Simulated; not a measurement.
**TePb: what the settings do to the optical spectrum**

How far do the settings move the optical read-outs of TePb?

Method: DFT, PBE, plane-wave PAW, default files, scalar-relativistic, independent-particle optical response without local fields.

## Step 1: Starting point

Symmetry: Fm-3m, No. 225, cubic system. Conventional cell: a = 6.462 Å, b = 6.462 Å, c = 6.462 Å, α = 90.00°, β = 90.00°, γ = 90.00°. Nearest to Pb lie 6 Te at 3.23 Å. Nearest to Te lie 6 Pb at 3.23 Å. Farther neighbours and most contacts between anions are not listed.

## Step 2: Spectrum

With the density converged, the vertical transitions are summed over the zone.

input.yaml reads:

```yaml
crystal:
  lattice:
    - [0.0, 3.231, 3.231]
    - [3.231, 0.0, 3.231]
    - [3.231, 3.231, 0.0]
  atoms:
    - { symbol: Pb, position: [0.0, 0.0, 0.0] }
    - { symbol: Te, position: [0.5, 0.5, 0.5] }
kpoints:
  mp_grid: { grid: [6, 6, 6] }
scf:
  occupations: { method: fixed }
hamiltonian:
  xc: pbe
  pseudopotentials: { kind: paw }
output:
  optics:
    e_range: [0, 22]
    de: 0.05
    sigma: 0.2
    nscf_kmesh: { grid: [10, 10, 10] }
    bands: { spectra_wanted_up_to: 22 }
```

On the command line:

```
dft run input.yaml --threads 4 --pin off --max-ram 8192MiB --backend cpu --events-out ev --progress --plain --runs-dir out
```

Numbers of over 12 decimals in the logs are rounded to 6 here.

The program printed:

```text
[...]
Crystal: 2 atoms, lattice volume = 67.459 Å³
Basis set: ecut = 420 eV, 1363 PW (Γ)
Bands: 19, of which v1, the nominal top of the filled ones, is band 15 counted from 1 (14 counted from 0)
[...]
Space group: Fm-3m (ITA 225), of the structure as read, at distance tolerance 4.1e-5 Å
k-points: 16 of 216
[...]
preconditioner: auto → none  [insulator: Δε(μ)=0.728 eV  Ē_g=14.736 eV  n_scr=14 (ndim 8)  ℏωp=20.2 eV  f_vac=0.014  ε∞_Penn≈2.9]
[...]
SCF 1 converged in 9 iterations: F = -18887.165171 eV  dr2 = 3.49e-13
[...]
SCF converged after 9 iterations
Free energy (F): -18887.165171 eV
[...]
Fermi energy:    8.705625 eV
[...]
(head of the table of spectra)
# eps_inf(xx yy zz) = 29.411700 29.411700 29.411700
# eps_inf_bands = all
# eps_inf_summed_bands(xx yy zz) = 29.358825 29.358825 29.358825
# eps_inf_completed(xx yy zz) = 29.411700 29.411700 29.411700
# k_sum = mesh_cells
# eps2_relative_error = 0.0079
# eps_inf_relative_error = 0.0037
# f_sum_n_eff(xx yy zz) = 26.632369 26.632369 26.632369 of n_electrons = 30.000000
# f_sum_n_eff_momentum_only(xx yy zz) = 13.137839 13.137839 13.137839
# n_bands = 54
# n_bands_set_by = photon_energy
# valid_up_to_ev = 30.883549
# evaluated_top_ev = 70.500000
# all_electron_strengths = true
# band_completion = completed
# lanczos_steps = 6
# wanted_up_to_ev = 22.000000
# change_inside_cells = 0.0004 (estimated)
```

It took 4.5 s on 4 threads of AMD EPYC 9R45, shared host; peak memory 0.89 GiB.

Read-outs, printed or worked out from the files:

* electronic dielectric constant ε∞, mean over x, y and z (by symmetry where fewer were run): 29.41
* absorption onset, first axis (α over 10⁴ cm⁻¹, or the direct gap if that lies higher): 0.9269 eV
* main peak of Im epsilon, first axis: 1.921 eV
* centre of weight of the strongest loss peak in the window: 14.36 eV
* photocurrent from vertical transitions in a film 500 nm thick on a perfect mirror (two passes), AM1.5G, no front reflection, all carriers collected: 52.35 mA/cm²
* least direct gap on the mesh: 0.7302 eV
* bands summed: 54
* spectra valid up to: 30.88 eV
* program's estimate of the k-sum error in Im epsilon: 0.79 %
* electrons in the f-sum: 26.63

The Im ε, any direction has structure finer than the step of the table below, so its rows give means over 1 eV, whole bins alone (the curve runs from 0 to 22 eV). Peaks (eV: height): 1.9: 87.2.

Table of Im ε, any direction by photon energy; means over each step:

| photon energy (eV) | Im ε, any direction |
| --- | --- |
| 1 | 5.99 |
| 2 | 60.4 |
| 3 | 14.1 |
| 4 | 3.69 |
| 5 | 2.08 |
| 6 | 4.07 |
| 7 | 4.68 |
| 8 | 2.25 |
| 9 | 1.71 |
| 10 | 1.56 |
| 11 | 0.950 |
| 12 | 0.696 |
| 13 | 0.546 |
| 14 | 0.390 |
| 15 | 0.335 |
| 16 | 0.261 |
| 17 | 0.188 |
| 18 | 0.422 |
| 19 | 0.453 |
| 20 | 0.380 |
| 21 | 0.362 |

## Step 3: Sum at the mesh points, 9×9×9

Without k·p interpolation the sum runs over the mesh points alone, as most programs do it; it is cheaper and noisier.

Edit input.yaml of step 2 so:

```diff
@@ -20,3 +20,4 @@
     sigma: 0.2
-    nscf_kmesh: { grid: [10, 10, 10] }
+    nscf_kmesh: { grid: [9, 9, 9] }
+    kdotp_interpolation: "off"
     bands: { spectra_wanted_up_to: 22 }
```

The program printed:

```text
[...]
Crystal: 2 atoms, lattice volume = 67.459 Å³
Basis set: ecut = 420 eV, 1363 PW (Γ)
Bands: 19, of which v1, the nominal top of the filled ones, is band 15 counted from 1 (14 counted from 0)
[...]
k-points: 16 of 216
[...]
SCF 1 converged in 9 iterations: F = -18887.165171 eV  dr2 = 3.49e-13
[...]
SCF converged after 9 iterations
Free energy (F): -18887.165171 eV
[...]
Fermi energy:    8.705625 eV
[...]
(head of the table of spectra)
# eps_inf(xx yy zz) = 28.906117 28.906117 28.906117
# eps_inf_bands = all
# eps_inf_summed_bands(xx yy zz) = 28.853231 28.853231 28.853231
# eps_inf_completed(xx yy zz) = 28.906117 28.906117 28.906117
# k_sum = mesh_points (output.optics.kdotp_interpolation: off)
# eps_inf_relative_error = 0.0285
# f_sum_n_eff(xx yy zz) = 26.588865 26.588865 26.588865 of n_electrons = 30.000000
# f_sum_n_eff_momentum_only(xx yy zz) = 13.108161 13.108161 13.108161
# n_bands = 54
# n_bands_set_by = photon_energy
# valid_up_to_ev = 31.210016
# evaluated_top_ev = 70.450000
# all_electron_strengths = true
# band_completion = completed
# lanczos_steps = 6
# wanted_up_to_ev = 22.000000
```

It took 1.9 s on 4 threads; peak memory 0.48 GiB; 6.3 s of CPU time.

Numbers from this step:

- electronic dielectric constant ε∞, mean over x, y and z (by symmetry where fewer were run): 28.91
- centre of weight of the strongest loss peak in the window: 14.24 eV
- least direct gap on the mesh: 0.9068 eV
- spectra valid up to: 31.21 eV
- electrons in the f-sum: 26.59

The sum runs over mesh points 0.19 Å⁻¹ apart with no interpolation, so peaks are partly noise of the mesh and static values carry its error.

The Im ε has structure finer than the step of the table below, so its rows give means over 1 eV, whole bins alone (the curve runs from 0 to 22 eV). Peaks (eV: height): base run 1.9: 87.2; sum at the mesh points, 9×9×9 1.9: 90.1.

The runs together. Table of Im ε by photon energy; means over each step:

| photon energy (eV) | base run | sum at the mesh points, 9×9×9 |
| --- | --- | --- |
| 1 | 5.99 | 6.19 |
| 2 | 60.4 | 60.2 |
| 3 | 14.1 | 12.8 |
| 4 | 3.69 | 3.98 |
| 5 | 2.08 | 1.96 |
| 6 | 4.07 | 4.15 |
| 7 | 4.68 | 4.75 |
| 8 | 2.25 | 2.07 |
| 9 | 1.71 | 1.77 |
| 10 | 1.56 | 1.56 |
| 11 | 0.950 | 0.960 |
| 12 | 0.696 | 0.720 |
| 13 | 0.546 | 0.548 |
| 14 | 0.390 | 0.373 |
| 15 | 0.335 | 0.341 |
| 16 | 0.261 | 0.257 |
| 17 | 0.188 | 0.177 |
| 18 | 0.422 | 0.450 |
| 19 | 0.453 | 0.435 |
| 20 | 0.380 | 0.367 |
| 21 | 0.362 | 0.378 |

ε∞ goes from 29.4 to 28.9, the least direct gap goes from 0.730 to 0.907 eV and the centre of weight of the strongest loss peak goes from 14.4 to 14.2 eV, in 42 % of the base run's time.

## Step 4: Norm-conserving files

Against step 2, at the same geometry, the potentials and the cutoff change.

Another family of potentials for the same physics.

This step: DFT, PBE, plane waves, norm-conserving files, scalar-relativistic, independent-particle optical response without local fields.

input.yaml, the sections that differ from step 3:

```yaml
hamiltonian:
  xc: pbe
  pseudopotentials: { kind: nc }
output:
  optics:
    e_range: [0, 22]
    de: 0.05
    sigma: 0.2
    nscf_kmesh: { grid: [10, 10, 10] }
    bands: { spectra_wanted_up_to: 22 }
# crystal, kpoints, scf: as in step 3
```

The cutoff isn't typed and follows the default for these files.

The program printed:

```text
[...]
Crystal: 2 atoms, lattice volume = 67.459 Å³
Basis set: ecut = 1120 eV, 5769 PW (Γ)
Bands: 19, of which v1, the nominal top of the filled ones, is band 15 counted from 1 (14 counted from 0)
[...]
k-points: 16 of 216
[...]
SCF 1 converged in 9 iterations: F = -5218.983720 eV  dr2 = 6.29e-8
[...]
SCF converged after 9 iterations
Free energy (F): -5218.983720 eV
[...]
Fermi energy:    8.937694 eV
[...]
(head of the table of spectra)
# eps_inf(xx yy zz) = 29.355794 29.355794 29.355794
# eps_inf_bands = all
# eps_inf_summed_bands(xx yy zz) = 29.298530 29.298530 29.298530
# eps_inf_completed(xx yy zz) = 29.355794 29.355794 29.355794
# k_sum = mesh_cells
# eps2_relative_error = 0.0082
# eps_inf_relative_error = 0.0037
# f_sum_n_eff(xx yy zz) = 27.571291 27.571291 27.571291 of n_electrons = 30.000000
# f_sum_n_eff_momentum_only(xx yy zz) = 29.349929 29.349929 29.349929
# n_bands = 56
# n_bands_set_by = photon_energy
# valid_up_to_ev = 32.630333
# evaluated_top_ev = 72.100000
# band_completion = completed
# lanczos_steps = 12
# wanted_up_to_ev = 22.000000
# change_inside_cells = 0.0006 (estimated)
```

The job ended after 10 s (4 threads; peak memory 1.2 GiB).

This step gave:

* electronic dielectric constant ε∞, mean over x, y and z (by symmetry where fewer were run): 29.36
* absorption onset, first axis (α over 10⁴ cm⁻¹, or the direct gap if that lies higher): 0.9302 eV
* main peak of Im epsilon, first axis: 1.925 eV
* centre of weight of the strongest loss peak in the window: 14.28 eV
* photocurrent from vertical transitions in a film 500 nm thick on a perfect mirror (two passes), AM1.5G, no front reflection, all carriers collected: 52.22 mA/cm²
* least direct gap on the mesh: 0.7336 eV
* bands summed: 56
* spectra valid up to: 32.63 eV
* program's estimate of the k-sum error in Im epsilon: 0.82 %
* electrons in the f-sum: 27.57

The runs together. Im ε against photon energy; read off at these points:

| photon energy (eV) | base run | norm-conserving files |
| --- | --- | --- |
| 0.00 | 0 | 0 |
| 0.50 | 0.0151 | 0.0143 |
| 1.00 | 2.12 | 2.07 |
| 1.50 | 29.8 | 29.3 |
| 1.90 | 87.2 | 87.1 |
| 2.00 | 84.0 | 84.3 |
| 2.50 | 30.4 | 30.6 |
| 3.00 | 12.2 | 12.3 |
| 3.50 | 6.05 | 6.08 |
| 4.00 | 3.44 | 3.46 |
| 4.50 | 2.28 | 2.29 |
| 5.00 | 1.78 | 1.79 |
| 5.50 | 2.88 | 2.90 |
| 6.00 | 4.51 | 4.55 |
| 6.50 | 4.96 | 4.95 |
| 7.00 | 4.97 | 4.96 |
| 7.50 | 3.19 | 3.18 |
| 8.00 | 2.13 | 2.13 |
| 8.50 | 1.79 | 1.78 |
| 9.00 | 1.65 | 1.64 |
| 9.50 | 1.86 | 1.85 |
| 10.00 | 1.54 | 1.55 |
| 10.50 | 1.16 | 1.16 |
| 11.00 | 0.946 | 0.946 |
| 11.50 | 0.768 | 0.768 |
| 12.00 | 0.707 | 0.707 |
| 12.50 | 0.626 | 0.624 |
| 13.00 | 0.542 | 0.542 |
| 13.50 | 0.470 | 0.470 |
| 14.00 | 0.386 | 0.388 |
| 14.50 | 0.330 | 0.330 |
| 15.00 | 0.344 | 0.343 |
| 15.50 | 0.314 | 0.314 |
| 16.00 | 0.262 | 0.264 |
| 16.50 | 0.204 | 0.205 |
| 17.00 | 0.200 | 0.201 |
| 17.50 | 0.160 | 0.161 |
| 18.00 | 0.436 | 0.441 |
| 18.50 | 0.600 | 0.616 |
| 19.00 | 0.434 | 0.444 |
| 19.50 | 0.387 | 0.395 |
| 20.00 | 0.371 | 0.379 |
| 20.50 | 0.404 | 0.412 |
| 21.00 | 0.360 | 0.369 |
| 21.50 | 0.290 | 0.296 |
| 22.00 | 0.289 | 0.296 |

ε∞ stays at 29.4, the least direct gap goes from 0.730 to 0.734 eV, the onset goes from 0.927 to 0.930 eV and the main peak stays at 1.92 eV, at 2.2 times the base run's time.

## Step 5: All-electron LAPW

The same functional with all electrons and no frozen core.

This step: DFT, PBE, all-electron LAPW, scalar-relativistic, independent-particle optical response without local fields.

Edit input.yaml of step 4 so:

```diff
@@ -14,3 +14,3 @@
   xc: pbe
-  pseudopotentials: { kind: nc }
+  pseudopotentials: { kind: all_electron, lapw: {} }
 output:
```

The program printed:

```text
[...]
Crystal: 2 atoms, lattice volume = 67.459 Å³
Basis set: ecut = 209.057576 eV, 459 PW (Γ), exchange–correlation at level 2
Bands: 36, of which v1, the nominal top of the filled ones, is band 30 counted from 1 (29 counted from 0)
[...]
k-points: 16 of 216
[...]
SCF 1 converged in 10 iterations: F = -752951.757965 eV  dr2 = 2.74e-13
[...]
SCF converged after 10 iterations
Free energy (F): -752951.757965 eV
[...]
Fermi energy:    11.824060 eV
[...]
(head of the table of spectra)
# eps_inf(xx yy zz) = 29.635185 29.635185 29.635185
# eps_inf_bands = summed_not_served
# eps_inf_summed_bands(xx yy zz) = 29.635185 29.635185 29.635185
# eps_inf_relative_error = 0.0308
# f_sum_n_eff(xx yy zz) = 29.353178 29.353178 29.353178 of n_electrons = 60.000000
# n_bands = 74
# n_bands_set_by = photon_energy
# valid_up_to_ev = 33.677316
# evaluated_top_ev = 198.000000
```

Run time: 6.5 s. Hardware: 4 threads; peak memory 0.55 GiB.

Numbers from this step:

* electronic dielectric constant ε∞, mean over x, y and z (by symmetry where fewer were run): 29.64
* centre of weight of the strongest loss peak in the window: 14.50 eV
* least direct gap on the mesh: 0.7290 eV
* bands summed: 74
* spectra valid up to: 33.68 eV
* electrons in the f-sum: 29.35

The sum runs over mesh points 0.17 Å⁻¹ apart with no interpolation, so peaks are partly noise of the mesh and static values carry its error.

The Im ε has structure finer than the step of the table below, so its rows give means over 1 eV, whole bins alone (the curve runs from 0 to 22 eV). Peaks (eV: height): base run 1.9: 87.2; all-electron LAPW 2.0: 95.6.

The runs together. Im ε against photon energy; means over each step:

| photon energy (eV) | base run | all-electron LAPW |
| --- | --- | --- |
| 1 | 5.99 | 6.76 |
| 2 | 60.4 | 60.3 |
| 3 | 14.1 | 13.8 |
| 4 | 3.69 | 3.59 |
| 5 | 2.08 | 2.14 |
| 6 | 4.07 | 4.05 |
| 7 | 4.68 | 4.74 |
| 8 | 2.25 | 2.22 |
| 9 | 1.71 | 1.72 |
| 10 | 1.56 | 1.57 |
| 11 | 0.950 | 0.935 |
| 12 | 0.696 | 0.691 |
| 13 | 0.546 | 0.564 |
| 14 | 0.390 | 0.380 |
| 15 | 0.335 | 0.325 |
| 16 | 0.261 | 0.273 |
| 17 | 0.188 | 0.178 |
| 18 | 0.422 | 0.425 |
| 19 | 0.453 | 0.452 |
| 20 | 0.380 | 0.379 |
| 21 | 0.362 | 0.358 |

ε∞ goes from 29.4 to 29.6, the least direct gap hardly moves (0.7302 to 0.7290 eV) and the centre of weight of the strongest loss peak goes from 14.4 to 14.5 eV, at 1.4 times the base run's time. This run lacks the estimate for the higher bands; the summed bands alone gave 29.4 in the other. Part of this change is the error of a sum at mesh points without interpolation, not the method.

## Step 6: Cost and result

Times are for 4 threads of AMD EPYC 9R45, shared host. Results by setting:

| no. | run | least direct gap on the mesh (eV) | electronic dielectric constant ε∞, mean over x, y and z (by symmetry where fewer were run) | centre of weight of the strongest loss peak in the window (eV) | time | memory (GiB) |
| --- | --- | --- | --- | --- | --- | --- |
| 1 | spectrum | 0.7302 | 29.41 | 14.36 | 4.5 s | 0.89 |
| 2 | sum at the mesh points, 9×9×9 (k not converged) | 0.9068 | 28.91 | 14.24 | 1.9 s | 0.48 |
| 3 | norm-conserving files | 0.7336 | 29.36 | 14.28 | 10 s | 1.2 |
| 4 | all-electron LAPW (k not converged) | 0.7290 | 29.64 | 14.50 | 6.5 s | 0.55 |

## Step 7: What came out

```
electronic dielectric constant ε∞, mean over x, y and z (by symmetry where fewer were run) (independent particles)                                  : 29.4
absorption onset, first axis (α over 10⁴ cm⁻¹, or the direct gap if that lies higher)                                                               : 0.927 eV
main peak of Im epsilon, first axis                                                                                                                 : 1.92 eV
centre of weight of the strongest loss peak in the window, first axis                                                                               : 14.4 eV
photocurrent from vertical transitions in a film 500 nm thick on a perfect mirror (two passes), AM1.5G, no front reflection, all carriers collected : 52.4 mA/cm²
```

ε∞ moves most in “sum at the mesh points, 9×9×9” (-2 %). It changes by under 1 % in “all-electron LAPW” and “norm-conserving files”. The absorption coefficient passes 10⁴ cm⁻¹ at 0.93 eV, in the infrared, so it absorbs across the visible. Across the runs of step 6 the least direct gap on the mesh runs from 0.729 eV (all-electron LAPW (k not converged)) to 0.907 eV (sum at the mesh points, 9×9×9 (k not converged)), while the wall time spans a factor of 5.3. Excitons and phonon-assisted transitions are missing, and so are local fields; PBE gaps are as a rule too small, which pulls the onset down and ε∞ up, while the missing spin-orbit coupling works the other way with such heavy atoms. In the base run ε includes the program's bounded estimate of what the bands above those summed add. Spin-orbit coupling is left out although heavy atoms are present.

[Logs are printed without paths, hosts, clocks, repeated set-up lines and the standing remarks that a program may print on its own settings, such as how far it seeks lower states.]

[Hosts, paths, dates, database ids (printed as entryN), source tags and the programs' standing remarks are cut or masked in the printed files.]
